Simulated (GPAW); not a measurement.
# Ge: what the settings do to the optical spectrum

Aim: to see which settings the spectrum of Ge depends on, and what each costs.

Program: GPAW 26.7.0. Level of theory: DFT, PBE, plane-wave PAW (GPAW data sets), scalar-relativistic, RPA, optical limit. Results are calculated unless marked as measured.

### Step 1. Set-up

It takes space group Fd-3m (No. 227, cubic). Conventional cell: a = 5.658 Å, b = 5.658 Å, c = 5.658 Å, α = 90.00°, β = 90.00°, γ = 90.00°. Ge has 4 Ge at 2.45 Å nearest.

### Step 2. Ground state

First the ground state: is it a metal or has it a gap?

This step: DFT, PBE, plane-wave PAW (GPAW data sets), scalar-relativistic, ground state (GPAW 26.7.0).

File gs.py:

```python
from ase import Atoms
from ase.dft.bandgap import bandgap
from gpaw import GPAW, PW, FermiDirac

atoms = Atoms(['Ge', 'Ge'],
              cell=[[0.000000000000, 2.828910000000, 2.828910000000],
                    [2.828910000000, 0.000000000000, 2.828910000000],
                    [2.828910000000, 2.828910000000, 0.000000000000]],
              scaled_positions=[[0.750000000000, 0.750000000000, 0.750000000000],
                                [0.500000000000, 0.500000000000, 0.500000000000]],
              pbc=[True, True, True])
atoms.calc = GPAW(mode=PW(500), xc='PBE', kpts={'size': (7, 7, 7), 'gamma': True},
                  occupations=FermiDirac(0.05), maxiter=150, txt='gs.txt')
print('energy (eV)', atoms.get_potential_energy())
print('Fermi level (eV)', atoms.calc.get_fermi_level())
print('valence electrons', atoms.calc.get_number_of_electrons())
print('gap (eV)', bandgap(atoms.calc, output=None)[0])
print('direct gap (eV)', bandgap(atoms.calc, direct=True, output=None)[0])
atoms.calc.write('gs.gpw')
```

On the command line:

```sh
OMP_NUM_THREADS=1 python gs.py
```

Numbers of over 12 decimals in the logs are rounded to 6 here.

What it wrote:

```text
__  _  _
 | _ |_)|_||  |
 |__||  | ||/\| - 26.7.0

Versions:
  Python: 3.12.14
  ASE:    3.29.0
  Numpy:  2.5.5
  Scipy:  1.18.1
  Libxc:  7.0.0

Input parameters:
  mode=PW(ecut=500.0),
  kpts=MonkhorstPack(size=(7, 7, 7), gamma=True),
  maxiter=150,
  occupations=Occupations(name='fermi-dirac', width=0.05, fixmagmom=False),
  xc=XC(name='PBE')

Diagonalizing LCAO Hamiltonian
Converting LCAO to pw mode

           Ge

[...]
|          1 |         5.982 |     1.592 |
|          2 |         5.982 |     1.592 |
[...]
|          6 |         8.539 |     0.000 |
|          7 |         8.539 |     0.000 |

Gap: 0.091 eV
Transition (v -> c):
  (s=0, k=0, n=3, [0.00, 0.00, 0.00]) -> (s=0, k=0, n=4, [0.00, 0.00, 0.00])
No difference between direct/indirect transitions

--- standard output ---
energy (eV) -8.983057
Fermi level (eV) 6.049810
valence electrons 8.0
gap (eV) 0.091247
direct gap (eV) 0.091247
[key lines of the parts left out:]
Converged in 8 steps
Free energy:      -8.983529
dipole moment: (3.698196, 3.698196, 3.698196)  # |e|*Ang
```

The job ended after 3.9 s (1 thread of Arm Neoverse V2, shared host; peak memory 0.13 GiB).

Numbers from this step:

* energy: -8.983 eV
* Fermi energy: 6.050 eV
* electrons: 8

The gap, 0.09 eV, is so small that the occupations stay smeared, and the carriers that the smearing makes get a Drude term.

### Step 3. Bands for the response

At the fixed density, many empty bands are solved on the mesh of the response, since the spectrum sums over them.

This step: DFT, PBE, plane-wave PAW (GPAW data sets), scalar-relativistic, bands at fixed density (GPAW 26.7.0).

File nscf.py:

```python
from ase.dft.bandgap import bandgap
from gpaw import GPAW, FermiDirac

calc = GPAW('gs.gpw').fixed_density(kpts={'size': (16, 16, 16), 'gamma': True}, nbands=34, convergence={'bands': 28},
                                    occupations=FermiDirac(0.05), txt='nscf.txt')
print('gap (eV)', bandgap(calc, output=None)[0])
print('direct gap (eV)', bandgap(calc, direct=True, output=None)[0])
print('top band over the Fermi level (eV)', min(calc.get_eigenvalues(kpt=k)[27] for k in range(len(calc.get_ibz_k_points()))) - calc.get_fermi_level())
calc.write('full.gpw', mode='all')
```

On the command line:

```sh
OMP_NUM_THREADS=1 python nscf.py
```

What it wrote:

```text
Diagonalizing LCAO Hamiltonian
Converting LCAO to pw mode
convergence criteria:
- Maximum integral of absolute [eigenst]ate change: 4e-08 eV^2 / valence electron
maximum number of iterations: 150

SCF iterations
|iter     |      energy | eigst |  dens |
|iter:   1||             | +3.55 |       |
|iter:   2||             | +1.93 |       |
|iter:   3||             | -0.10 |       |
[...]
|iter:   8||             | -6.68 |       |
|iter:   9||             | -7.31 |       |
|iter:  10||             | -7.86c|       |
SCF steps: 10
  __  _  _
 | _ |_)|_||  |
 |__||  | ||/\| - 26.7.0

Versions:
  Python: 3.12.14
  ASE:    3.29.0
  Numpy:  2.5.5
  Scipy:  1.18.1
  Libxc:  7.0.0

Input parameters:
  mode=PW(ecut=500.0),
  convergence={'bands': 28},
  gpts=array([21, 21, 21]),
  kpts=MonkhorstPack(size=(16, 16, 16), gamma=True),
  maxiter=150,
  nbands=34,
  occupations=Occupations(name='fermi-dirac', width=0.05, fixmagmom=False),
  parallel={},
  xc=XC(name='PBE')

--- standard output ---
gap (eV) 0.091247
direct gap (eV) 0.091247
top band over the Fermi level (eV) 26.474984
```

Wall time 87 s (1 thread); peak memory 0.25 GiB.

### Step 4. Dielectric function, RPA

Transitions between filled and empty bands, summed over the zone, give the optical response, so mesh, band count and broadening shape it.

The induced potential is part of this response.

This step: DFT, PBE, plane-wave PAW (GPAW data sets), scalar-relativistic, RPA, optical limit (GPAW 26.7.0).

File df.py:

```python
from gpaw.response.df import DielectricFunction

df = DielectricFunction('full.gpw', frequencies={'type': 'nonlinear', 'domega0': 0.03, 'omega2': 8},
                        ecut=50,
                        eta=0.1,
                        nbands=28,
                        rate=0.2,
                        txt='df.txt')
for direction in ['x']:
    df.get_dielectric_function(xc='RPA', direction=direction, filename=f'df_{direction}.csv')
```

On the command line:

```sh
OMP_NUM_THREADS=1 python df.py
```

What it wrote:

```text
Using integrator: PointIntegrator
NonLinearFrequencyDescriptor(from 0.000 to 45.517 eV, 453 points)
Nonperiodic BCs:  [False False False]
Using integrator: PointIntegrator
NonLinearFrequencyDescriptor(from 0.000 to 45.517 eV, 453 points)
Nonperiodic BCs:  [False False False]
Using integrator: PointIntegrator

Calculating chi0 body with:
    Ground state adapter containing:
    Number of spins: 1
    Number of kpoints: 4096
    Number of irreducible kpoints: 145
    Number of completely occupied states: 1
    Number of partially occupied states: 6

[...]
Integral kind: spectral function wings

Calculating drude chi0 with:
    Number of frequency points:453
    Plasma frequency decay rate: 0.2 eV

    Ground state adapter containing:
    Number of spins: 1
    Number of kpoints: 4096
    Number of irreducible kpoints: 145
    Number of completely occupied states: 1
    Number of partially occupied states: 6

Symmetries of q_c:
    Direct symmetries (Uq -> q): 24
    Indirect symmetries (TUq -> q): 24
In total 48 allowed symmetries.

145 groups of equivalent kpoints. 96.4599609375% reduction.

Integral kind: intraband
Plasma frequency:
[[0.24-0.j 0.  -0.j 0.  -0.j]
 [0.  -0.j 0.24-0.j 0.  +0.j]
 [0.  -0.j 0.  +0.j 0.24-0.j]]
```

It took 13 s on 1 thread; peak memory 0.19 GiB.

Read-outs, printed or worked out from the files:

| Item | Value |
| --- | --- |
| main peak of the optical conductivity above 1 eV, first axis | 3.788 eV |
| centre of weight of the strongest loss peak in the window | 16.48 eV |

The Im ε, E ∥ x has structure finer than the step of the table below, so its rows give means over 0.5 eV, whole bins alone (the curve runs from 0.619 to 26.4 eV). Peaks (eV: height): 1.59: 22.8, 2.86: 19.4, 3.76: 31.5, 4.24: 23.3.

Im ε, E ∥ x against photon energy; means over each step:

photon energy (eV), Im ε, E ∥ x and a bar:
```
      1.0        4.9 ######
      1.5       15.4 ####################
      2.0       14.2 ##################
      2.5       15.5 ####################
      3.0       16.3 #####################
      3.5       21.0 ###########################
      4.0       23.0 ##############################
      4.5       13.4 #################
      5.0        9.3 ############
      5.5        9.1 ############
      6.0        4.6 ######
      6.5        3.6 #####
      7.0        3.4 ####
      7.5        1.8 ##
      8.0        1.9 ##
      8.5        2.0 ##
      9.0        1.4 ##
      9.5        1.2 ##
     10.0        1.2 #
     10.5        0.9 #
     11.0        0.9 #
     11.5        0.7 #
     12.0        0.6 #
     12.5        0.6 #
     13.0        0.5 #
     13.5        0.4 
     14.0        0.3 
     14.5        0.3 
     15.0        0.3 
     15.5        0.3 
     16.0        0.3 
     16.5        0.3 
     17.0        0.3 
     17.5        0.3 
     18.0        0.2 
     18.5        0.2 
     19.0        0.2 
     19.5        0.1 
     20.0        0.1 
     20.5        0.1 
     21.0        0.1 
     21.5        0.1 
     22.0        0.1 
     22.5        0.1 
     23.0        0.1 
     23.5        0.1 
     24.0        0.1 
     24.5        0.1 
     25.0        0.1 
     25.5        0.1 
     26.0        0.1
```

### Step 5. ALDA kernel

The adiabatic LDA kernel adds short-range exchange and correlation to the response; in crystals it binds no excitons.

This step: DFT, PBE, plane-wave PAW (GPAW data sets), scalar-relativistic, linear-response TDDFT with the ALDA kernel, optical limit (GPAW 26.7.0).

df.py, as its differences from that of step 4:

```diff
@@ -9,2 +9,2 @@
 for direction in ['x']:
-    df.get_dielectric_function(xc='RPA', direction=direction, filename=f'df_{direction}.csv')
+    df.get_dielectric_function(xc='ALDA', direction=direction, filename=f'df_{direction}.csv')
```

On the command line:

```sh
OMP_NUM_THREADS=1 python df.py
```

What it wrote:

```text
Using integrator: PointIntegrator
NonLinearFrequencyDescriptor(from 0.000 to 45.517 eV, 453 points)
Nonperiodic BCs:  [False False False]
Using integrator: PointIntegrator
NonLinearFrequencyDescriptor(from 0.000 to 45.517 eV, 453 points)
Nonperiodic BCs:  [False False False]
Using integrator: PointIntegrator

Calculating chi0 body with:
    Ground state adapter containing:
    Number of spins: 1
    Number of kpoints: 4096
    Number of irreducible kpoints: 145
    Number of completely occupied states: 1
    Number of partially occupied states: 6

[...]
Integral kind: spectral function wings

Calculating drude chi0 with:
    Number of frequency points:453
    Plasma frequency decay rate: 0.2 eV

    Ground state adapter containing:
    Number of spins: 1
    Number of kpoints: 4096
    Number of irreducible kpoints: 145
    Number of completely occupied states: 1
    Number of partially occupied states: 6

Symmetries of q_c:
    Direct symmetries (Uq -> q): 24
    Indirect symmetries (TUq -> q): 24
In total 48 allowed symmetries.

145 groups of equivalent kpoints. 96.4599609375% reduction.

Integral kind: intraband
Plasma frequency:
[[0.24-0.j 0.  -0.j 0.  -0.j]
 [0.  -0.j 0.24-0.j 0.  +0.j]
 [0.  -0.j 0.  +0.j 0.24-0.j]]
```

Elapsed: 14 s, on 1 thread; peak memory 0.39 GiB.

This step gave:

```
main peak of the optical conductivity above 1 eV, first axis : 3.762 eV
centre of weight of the strongest loss peak in the window    : 16.68 eV
```

The Im ε has structure finer than the step of the table below, so its rows give means over 1 eV, whole bins alone (the curve runs from 0.619 to 26.4 eV). Peaks (eV: height): base run 1.6: 22.8, 2.9: 19.4, 3.8: 31.5, 4.2: 23.3; ALDA kernel 1.6: 24.7, 2.9: 21.4, 3.8: 34.6.

The runs together. Table of Im ε by photon energy; means over each step:

```
photon energy (eV)  base run  ALDA kernel
                 2      15.8         17.5
                 3      16.7         18.9
                 4      21.7         22.6
                 5      9.57         9.38
                 6      5.31         4.92
                 7      3.10         2.91
                 8      1.88         1.83
                 9      1.45         1.38
                10      1.11         1.07
                11     0.844        0.798
                12     0.605        0.580
                13     0.482        0.462
                14     0.353        0.346
                15     0.320        0.323
                16     0.306        0.300
                17     0.256        0.240
                18     0.225        0.197
                19     0.159        0.136
                20     0.133        0.122
                21     0.119        0.107
                22     0.114        0.106
                23     0.110       0.0987
                24     0.102       0.0911
                25    0.0976       0.0805
```

The conductivity's main peak above 1 eV goes from 3.79 to 3.76 eV and the centre of weight of the strongest loss peak goes from 16.5 to 16.7 eV, at about the same cost with the bands' step included (this step alone took 14 s, against 13 s).

### Step 6. Broadening, 0.3 eV

The broadening is typed; it stands in for lifetimes and for the finite mesh, and it sets peak heights.

This step: DFT, PBE, plane-wave PAW (GPAW data sets), scalar-relativistic, RPA, optical limit (GPAW 26.7.0).

File df.py:

```python
from gpaw.response.df import DielectricFunction

df = DielectricFunction('full.gpw', frequencies={'type': 'nonlinear', 'domega0': 0.03, 'omega2': 8},
                        ecut=50,
                        eta=0.3,
                        nbands=28,
                        rate=0.2,
                        txt='df.txt')
for direction in ['x']:
    df.get_dielectric_function(xc='RPA', direction=direction, filename=f'df_{direction}.csv')
```

On the command line:

```sh
OMP_NUM_THREADS=1 python df.py
```

What it wrote:

```text
Using integrator: PointIntegrator
NonLinearFrequencyDescriptor(from 0.000 to 45.517 eV, 453 points)
Nonperiodic BCs:  [False False False]
Using integrator: PointIntegrator
NonLinearFrequencyDescriptor(from 0.000 to 45.517 eV, 453 points)
Nonperiodic BCs:  [False False False]
Using integrator: PointIntegrator

Calculating chi0 body with:
    Ground state adapter containing:
    Number of spins: 1
    Number of kpoints: 4096
    Number of irreducible kpoints: 145
    Number of completely occupied states: 1
    Number of partially occupied states: 6

[...]
Integral kind: spectral function wings

Calculating drude chi0 with:
    Number of frequency points:453
    Plasma frequency decay rate: 0.2 eV

    Ground state adapter containing:
    Number of spins: 1
    Number of kpoints: 4096
    Number of irreducible kpoints: 145
    Number of completely occupied states: 1
    Number of partially occupied states: 6

Symmetries of q_c:
    Direct symmetries (Uq -> q): 24
    Indirect symmetries (TUq -> q): 24
In total 48 allowed symmetries.

145 groups of equivalent kpoints. 96.4599609375% reduction.

Integral kind: intraband
Plasma frequency:
[[0.24-0.j 0.  -0.j 0.  -0.j]
 [0.  -0.j 0.24-0.j 0.  +0.j]
 [0.  -0.j 0.  +0.j 0.24-0.j]]
```

Wall time 13 s (1 thread); peak memory 0.19 GiB.

Numbers from this step:

```
main peak of the optical conductivity above 1 eV, first axis : 3.820 eV
centre of weight of the strongest loss peak in the window    : 16.48 eV
```

The Im ε has structure finer than the step of the table below, so its rows give means over 1 eV, whole bins alone (the curve runs from 0.619 to 26.4 eV). Peaks (eV: height): base run 1.6: 22.8, 2.9: 19.4, 3.8: 31.5, 4.2: 23.3; broadening, 0.3 eV 3.8: 20.9.

The runs together. Im ε against photon energy; means over each step:

```
photon energy (eV)  base run  broadening, 0.3 eV
                 2      15.8                13.9
                 3      16.7                16.0
                 4      21.7                18.4
                 5      9.57                9.97
                 6      5.31                5.65
                 7      3.10                3.27
                 8      1.88                2.09
                 9      1.45                1.59
                10      1.11                1.19
                11     0.844               0.900
                12     0.605               0.665
                13     0.482               0.524
                14     0.353               0.399
                15     0.320               0.349
                16     0.306               0.322
                17     0.256               0.277
                18     0.225               0.237
                19     0.159               0.176
                20     0.133               0.147
                21     0.119               0.132
                22     0.114               0.123
                23     0.110               0.117
                24     0.102               0.109
                25    0.0976               0.101
```

The conductivity's main peak above 1 eV goes from 3.79 to 3.82 eV and the centre of weight of the strongest loss peak stays at 16.5 eV, at about the same cost with the bands' step included (this step alone took 13 s, against 13 s).

### Step 7. Another setting tried

In this try the input is made faulty on purpose, to show what that does.

df.py, as its differences from that of step 6:

```diff
@@ -4,4 +4,4 @@
                         ecut=50,
-                        eta=0.3,
-                        nbands=28,
+                        eta=0.1,
+                        nbands=88,
                         rate=0.2,
```

On the command line:

```sh
OMP_NUM_THREADS=1 python df.py
```

What it wrote:

```text

--- standard output ---
[traceback left out]
AssertionError: (88, 34)
```

The job ended after 1 s (1 thread; peak memory 0.13 GiB).

The run ended with an error.

The fault put into the input: more bands than the ground-state file holds.

The cure is to go back to the base run's input.

[end of part 1 of 2]

[Machine, clock and banner lines and Python warnings are left out of the logs.]

[Logs are printed without paths, hosts, clocks, repeated set-up lines and the standing remarks that a program may print on its own settings, such as how far it seeks lower states.]

[Hosts, paths, dates, database ids (printed as entryN), source tags and the programs' standing remarks are cut or masked in the printed files.]
